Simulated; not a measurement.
# V_P (0) in a 54-atom cell of BP (F-43m), part 2 of 2

How does the lattice of BP (F-43m) respond to V_P at charge 0, and which states lie at the filling edge? The model is a cell of 54 host atoms with 1 P taken out.

Plane-wave PAW DFT, r2SCAN; relaxation and single points of a defect supercell.

So far: Starting point; Geometry, r2SCAN.

**3. Single point on the relaxed structure**

Level of this step: plane-wave PAW DFT, r2SCAN; single point of a neutral defect supercell on the structure relaxed with r2SCAN; PAW set soft_1.

This run also reports how far each state near the gap is spread, and the spin density at the nuclei.

q0_M1.point/input.yaml reads:

```yaml
crystal:
  checkpoint: "../q0_M1.relax.run"
  host: checkpoint
basis:
  ecutwfc: 500
  xc_grid: 2
hamiltonian:
  xc: r2scan
  pseudopotentials: { kind: paw, paw: { folder: soft_1 } }
kpoints:
  mp_grid: { grid: [2, 2, 2], shift: [0.5, 0.5, 0.5] }
magnetization:
  spin_polarized: true
  initial_magnetization: 1
  spin_locking: { lock_magnetization: hard }
scf:
  occupations: { method: fixed }
  max_iter: 60
output:
  forces: true
  eigenvalues: true
  charged_corrections:
    epsilon: 9.31
    static_epsilon: 9.42
    defect_position: [0.25, 0.583333, 0.583333]
  eigenstates: { localisation: true }
  populations: true
  efg: {}
checkpoint:
  read: "../q0_M1.relax.run"
  write: "../q0_M1.point.run"
  compress: false
  write_wavefunctions: false
  write_every: 100000
```

Command:

```console
$ dft run input.yaml --threads 4 --pin off --max-ram 7536MiB --backend cpu --events-out ev --progress --plain --runs-dir out
```

Numbers of over 12 decimals in the logs are rounded to 6 here.

What it wrote:

```text
[...]
Warning: at least one further symmetry operation maps every atom of the structure, as the run holds it, onto an atom to within 2.94e-5 (fractional), and is not used: no operation is sought that the atoms, as the run holds them, miss by more than 2.00e-5, [...]
[...]
crystal.checkpoint: the structure is that of <dir>, a `relax` run, at its step 5: its result, under r2scan at a charge of 0 e; 53 atoms read, 0 with a starting moment; crystal.structure_sha256 for this input is
[...]
Crystal: 53 atoms, lattice volume = 602.196 Å³
Basis set: ecut = 500 eV, 15353 PW (Γ), exchange–correlation on 144×144×144 points (8 copies of the dense FFT grid, shifted against one another)
Bands: 159, of which v1, the nominal top of the filled ones, is band 106 counted from 1 (105 counted from 0)
Symmetry: 1 space group operations
[...]
k-points: 4 of 8 (time reversal used)
[...]
Stability of the state it starts from, as read at its close in the collinear treatment: not read, because the mixer in use, unlike msr1, does not test its closes by its own steps (another_mixer); its run was given moments
Starting moments: Σ|m| = 1 μB on 53 of 53 sites; this step starts from the density that it was given
[...]
SCF iter   1: F=—  HF=-23985.089502 eV  |F-HF|=—  |Δ(HF+E_count)|=         —  Δρ=2.16e-7 (↑2.16e-7 ↓2.14e-7)  dr2=1.04e-9  dr2_τ=8.29e-12  dr2_m=8.51e-13  M=1.000 μB ∫|m|=1.178 μB  β_m=1.20  ethr=1.59e-12  ⟨swp⟩=3.5  Hψ=2985  notcnv=0
[...]
SCF iter   2: F=-23985.089502 eV  HF=-23985.089502 eV  |F-HF|=4.87e-10  |Δ(HF+E_count)|=  3.60e-10  Δρ=1.66e-7 (↑1.65e-7 ↓1.66e-7)  dr2=6.41e-10  dr2_τ=4.50e-12  dr2_m=6.41e-14  M=1.000 μB ∫|m|=1.178 μB  ethr=1.00e-12  ⟨swp⟩=2.0  Hψ=1329  notcnv=0
SCF 1 converged in 2 iterations: F = -23985.089502 eV  dr2 = 6.41e-10
[...]
this state was not tested for a lower state beside it, because the mixer in use, unlike msr1, does not test its closes by its own steps (another_mixer; see scf.mixing.algorithm and scf.lower_state_search)
SCF converged after 2 iterations
Magnetization: 1.0000 μB (106.0000 up, 105.0000 down)
Absolute magnetization: 1.1815 μB (∫|ρ↑−ρ↓|, with the PAW one-centre terms)
[...]
Per-site moments (μB) at R_I (Å): [(0.00200533, 0.798014), (-0.0007474, 0.797870), (0.00307228, 0.795838), [... 50 left out ...]
Free energy (F): -23985.089502 eV
[...]
Internal energy: -23985.089502 eV  (E = F + TS)
E sigma→0 (E₀):  -23985.089502 eV
Fermi energy:    10.499368 (↑ 10.499368, ↓ 9.002238) eV
[...]
--- Forces (eV/Å), atoms counted from 1 ---
  atom   1  B     -0.00052555     0.00081855    -0.00061981
  atom   2  P     -0.00124188    -0.00094938    -0.00067649
  [... 3 atoms left out ...]
  atom   6  P     -0.00021003    -0.00063646    -0.00040632
  [... 6 atoms left out ...]
  atom  13  P     -0.00093295    -0.00170304     0.00111965
  [... 2 atoms left out ...]
  atom  16  B     -0.00360558    -0.00032269    -0.00077074
  [... 4 atoms left out ...]
  atom  21  P     -0.00018925    -0.00139720     0.00012542
  [... 3 atoms left out ...]
  atom  25  P     -0.00006045    -0.00124821     0.00170409
  [... 2 atoms left out ...]
  atom  28  B     -0.00068142    -0.00216448    -0.00071024
  [... 3 atoms left out ...]
  atom  32  B      0.00100986     0.00156949    -0.00304108
  [... 1 atom left out ...]
  atom  34  B      0.00747383     0.00739148     0.00828162
  [... 12 atoms left out ...]
  atom  47  P      0.00062626    -0.00098763    -0.00103262
  [... 3 atoms left out ...]
  atom  51  P      0.00053895    -0.00204897    -0.00098570
  [... 2 atoms left out ...]
  max |Σ_I F_I| component: 5.14e-4 eV/Å
--- PAW observables at the nuclei: V_zz in 10²¹ V/m², potentials from the cell's mean, atoms counted from 1 ---
  [... 10 lines on atoms farther from the defect left out ...]
  atom   6  P  V_zz =    +1.146791   η = 0.4876   by run symmetry: allowed
            electrostatic potential = -1495.444853 V   contact ρ = 16083.697748 e/Å³   contact ρ_s (e/Å³): all electrons -0.001330, valence +0.005593
  [... 12 lines on atoms farther from the defect left out ...]
  atom  13  P  V_zz =    +1.148471   η = 0.4870   by run symmetry: allowed
[...]
atom  16  B  V_zz =    +1.738296   η = 0.0197   by run symmetry: allowed
[...]
atom  21  P  V_zz =    +1.146165   η = 0.4872   by run symmetry: allowed
[...]
atom  25  P  V_zz =    +1.148183   η = 0.4878   by run symmetry: allowed
[...]
atom  28  B  V_zz =    +1.737890   η = 0.0196   by run symmetry: allowed
[...]
atom  32  B  V_zz =    +1.738611   η = 0.0193   by run symmetry: allowed
[...]
atom  34  B  V_zz =    +1.753511   η = 0.0003   by run symmetry: allowed
[...]
atom  47  P  V_zz =    +1.148311   η = 0.4877   by run symmetry: allowed
[...]
atom  51  P  V_zz =    +1.148933   η = 0.4864   by run symmetry: allowed
[...]
--- Band table (eV; the first three rows and the last of 8) ---
[...]
[... further k-points left out ...]
--- Löwdin populations: 53 sites ---
  site symbol       q [e]    m [muB]
     0      B      3.6687     0.0039
     1      P      4.2597    -0.0014
  [... 3 atoms left out ...]
     5      P      4.2488    -0.0095
  [... 6 atoms left out ...]
    12      P      4.2488    -0.0095
  [... 2 atoms left out ...]
    15      B      3.5513     0.2302
  [... 4 atoms left out ...]
    20      P      4.2488    -0.0095
  [... 3 atoms left out ...]
    24      P      4.2488    -0.0095
  [... 2 atoms left out ...]
    27      B      3.5513     0.2300
  [... 3 atoms left out ...]
    31      B      3.5513     0.2306
  [... 1 atom left out ...]
    33      B      3.5549     0.1847
  [... 12 atoms left out ...]
    46      P      4.2488    -0.0095
  [... 3 atoms left out ...]
    50      P      4.2488    -0.0095
  [... 2 atoms left out ...]
  spilling = 0.008932 (of n_electrons = 211.000000)
```

Elapsed: 47 s, on 4 threads of Arm Neoverse V2, shared host; peak memory 2.8 GiB; 3.1 min of CPU time.

States next to the filling edge at the first k-point, on the run's own zero (eigenstates.tsv). The participation number counts the atoms that a state is spread over, of 53; bands count from 0.

```csv
spin,band,energy (eV),occupation,participation,largest share on,share
down,99,8.151,1.00,46.5,B22,0.03
down,100,8.151,1.00,46.5,B10,0.03
down,101,8.236,1.00,31.5,B16,0.08
down,102,8.330,1.00,23.0,B34,0.11
down,103,9.002,1.00,47.0,B9,0.03
down,104,9.002,1.00,47.0,B9,0.03
down,105,10.989,0.00,8.7,B34,0.31
down,106,11.301,0.00,46.2,B16,0.06
down,107,11.301,0.00,46.2,B32,0.06
down,108,11.483,0.00,47.2,B34,0.05
down,109,11.610,0.00,24.8,B28,0.14
up,100,8.129,1.00,46.1,B14,0.03
up,101,8.129,1.00,46.1,B26,0.03
up,102,8.249,1.00,46.1,B9,0.04
up,103,8.958,1.00,45.8,B9,0.03
up,104,8.958,1.00,45.8,B9,0.03
up,105,10.499,1.00,6.1,B34,0.38
up,106,10.935,0.00,8.4,B32,0.31
up,107,10.936,0.00,8.4,B28,0.25
up,108,11.409,0.00,49.9,B16,0.04
up,109,11.409,0.00,49.9,B32,0.04
up,110,11.441,0.00,49.6,B34,0.03
```

Under r2SCAN at the first k-point of a 2×2×2 shifted mesh, the highest filled state is spin up, spread over 6 of 53 atoms, and the lowest empty one, 0.44 eV above it, is spin up, spread over 8 of 53 atoms.

Löwdin populations of the atoms near the centre, and their excess over far atoms of the same element, which can also hold differences between inequivalent host sites (the log counts sites from 0):

```csv
atom,distance from the centre (Å),electrons,excess
B32,2.02,3.551,-0.105
B16,2.02,3.551,-0.105
B28,2.02,3.551,-0.105
B34,2.04,3.555,-0.102
P13,3.13,4.249,-0.013
P25,3.13,4.249,-0.013
P51,3.13,4.249,-0.013
P21,3.13,4.249,-0.013
```

The largest moments in the atoms' spheres: B32 0.09, B16 0.09, B28 0.09, B34 0.08, B30 0.01, B52 0.01 μB.

Contact couplings A = (2/3) μ0 ge μB gN μN ρs / (2S h), for each element's most abundant magnetic isotope:

```csv
atom,isotope,distance from the centre (Å),contact spin density (e/Å³),A (MHz)
B28,11B,2.02,0.530,112.6
B32,11B,2.02,0.530,112.6
B16,11B,2.02,0.530,112.6
B34,11B,2.04,0.445,94.5
B48,11B,4.87,0.163,34.6
B18,11B,4.87,0.163,34.6
B40,11B,4.87,0.163,34.6
B30,11B,4.87,0.132,28.0
B52,11B,4.87,0.132,28.0
B22,11B,4.87,0.132,28.0
```

**4. Results**

```json
{
 "charge": "0",
 "total moment": "1.00 μB, locked in the input",
 "energy gained in the first finished relaxation of this state as set up": "2.00 eV, from the randomly displaced start",
 "largest displacement from the ideal sites": "0.11 Å",
 "atoms nearest to the centre": "B 2.02, B 2.02, B 2.02, B 2.04, P 3.13, P 3.13, P 3.13, P 3.13, P 3.13, P 3.13, P 3.14, P 3.14, P 3.14, P 3.14 Å",
 "highest filled state at the first k-point": "spin up, spread over 6 of 53 atoms",
 "lowest empty state at the first k-point": "0.44 eV above it, spin up, spread over 8 of 53 atoms",
 "largest contact hyperfine coupling": "113 MHz (11B, B28)"
}
```

In words: At charge 0 the cell relaxes by 2.00 eV from its start (a figure that depends in part on that start) in its first finished relaxation; after the last one (r2SCAN) atoms stand up to 0.11 Å from the ideal sites; at the first k-point the highest filled state is spread over 6 of 53 atoms and the lowest empty one lies 0.44 eV above it. The energy fell by 2.004 eV from the randomly displaced start; against the sites as typed, B34 ends farthest off, by 0.11 Å. Limits: r2SCAN makes the gap too small and tends to spread out bound carriers.

[Logs are printed without paths, hosts, clocks, repeated set-up lines and the standing remarks that a program may print on its own settings, such as how far it seeks lower states.]

[Hosts, paths, dates, database ids (printed as entryN), source tags and the programs' standing remarks are cut or masked in the printed files.]

[A defect's name tells the site on which it was built; relaxed atoms can leave that site.]

[For some hosts the program warned that the k-mesh of the response run may be too coarse for force constants and the static dielectric constant; such warnings are not shown here.]
